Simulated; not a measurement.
The system is EuMn2Sb2, space group P-3m1.

The structure is trigonal, space group P-3m1 (No. 164). Conventional cell: a = 4.570 Å, b = 4.570 Å, c = 7.660 Å, α = 90.00°, β = 90.00°, γ = 120.00°. Nearest to Eu lie 6 Sb at 3.31 Å. Nearest to Mn lie 4 Sb at 2.76 to 2.79 Å. Nearest to Sb lie 4 Mn at 2.76 to 2.79 Å and 3 Eu at 3.31 Å. Farther neighbours are not listed.

```xyz
10
Lattice="4.5700 0.0000 0.0000 -4.5700 7.9155 0.0000 -2.2850 3.9577 7.6600" Properties=species:S:1:pos:R:3 pbc="T T T"
Eu    0.0000    0.0000    0.0000
Eu   -2.2850    3.9577    0.0000
Mn    0.0000    2.6385    4.7492
Mn   -2.2850    6.5962    4.7492
Mn   -2.2850    9.2347    2.9108
Mn    0.0000    5.2770    2.9108
Sb    0.0000    2.6385    1.9916
Sb   -2.2850    6.5962    1.9916
Sb   -2.2850    9.2347    5.6684
Sb    0.0000    5.2770    5.6684
```

Method: PBE with U = 6 eV on Eu f; plane-wave spin-polarised DFT, collinear, default PAW files, self-consistent single point. Run with cutoff 420 eV, 10×5×10 k-mesh, Fermi-Dirac occupations, smearing width 0.1 eV, search for lower states off, initial order antiferro q=(0,1/2,1/2) +--+-+, supercell matrix ([1, 0, 0], [0, 2, 0], [0, 1, 1]), start orbitals atoms, PAW set soft 2, starting moments 7 -7 -3.5 3.5 -3.5 3.5 0 0 0 0 μB. Functional: PBE with U = 6 eV on Eu f. The cell is a database entry; whether it is the phase that this substance takes at low temperature was not checked, so the results belong to this structure alone. The program's own search for lower states was off in the run that this rests on. The 4f shell is half filled, so it carries no orbital moment to first order.

Q: What does the calculation give for the site moment?

By Hund's rule a half-filled 4f shell holds seven parallel spins, so Eu carries about 7 μB. Opposed moments of equal size cancel, so the cell has no net moment. Symmetry leaves 3 kinds of site among the 10 atoms, and equivalent atoms carry values of equal size. Of the site moment by atom, the largest in size is 6.96 μB, on Eu1.

Site moment by atom:

| atom | site moment (μB) |
| --- | --- |
| Eu1 | 6.96 |
| Eu2 | -6.96 |
| Mn3 | -3.98 |
| Mn4 | 3.98 |
| Mn5 | -3.98 |
| Mn6 | 3.98 |
| Sb7 | 0.01 |
| Sb8 | -0.01 |
| Sb9 | 0.01 |
| Sb10 | -0.01 |

Measured cost: 1.8 min on 4 threads of Arm Neoverse V2, shared host (SCF, PBE+U, spin-polarised, EuMn2Sb2, 10 atoms, k-mesh 10×5×10, cutoff 420 eV).

[Logs and program files are shortened in this print: banners, set-up blocks, solver, clock and traceback lines can be left out without a mark of their own.]

[Logs are printed without paths, hosts, clocks, repeated set-up lines and the standing remarks that a program may print on its own settings, such as how far it seeks lower states.]

[Hosts, paths, dates, database ids (printed as entryN), source tags and the programs' standing remarks are cut or masked in the printed files.]

[Where a cell is said to come from a database of computed structures, the database is the Materials Project.]
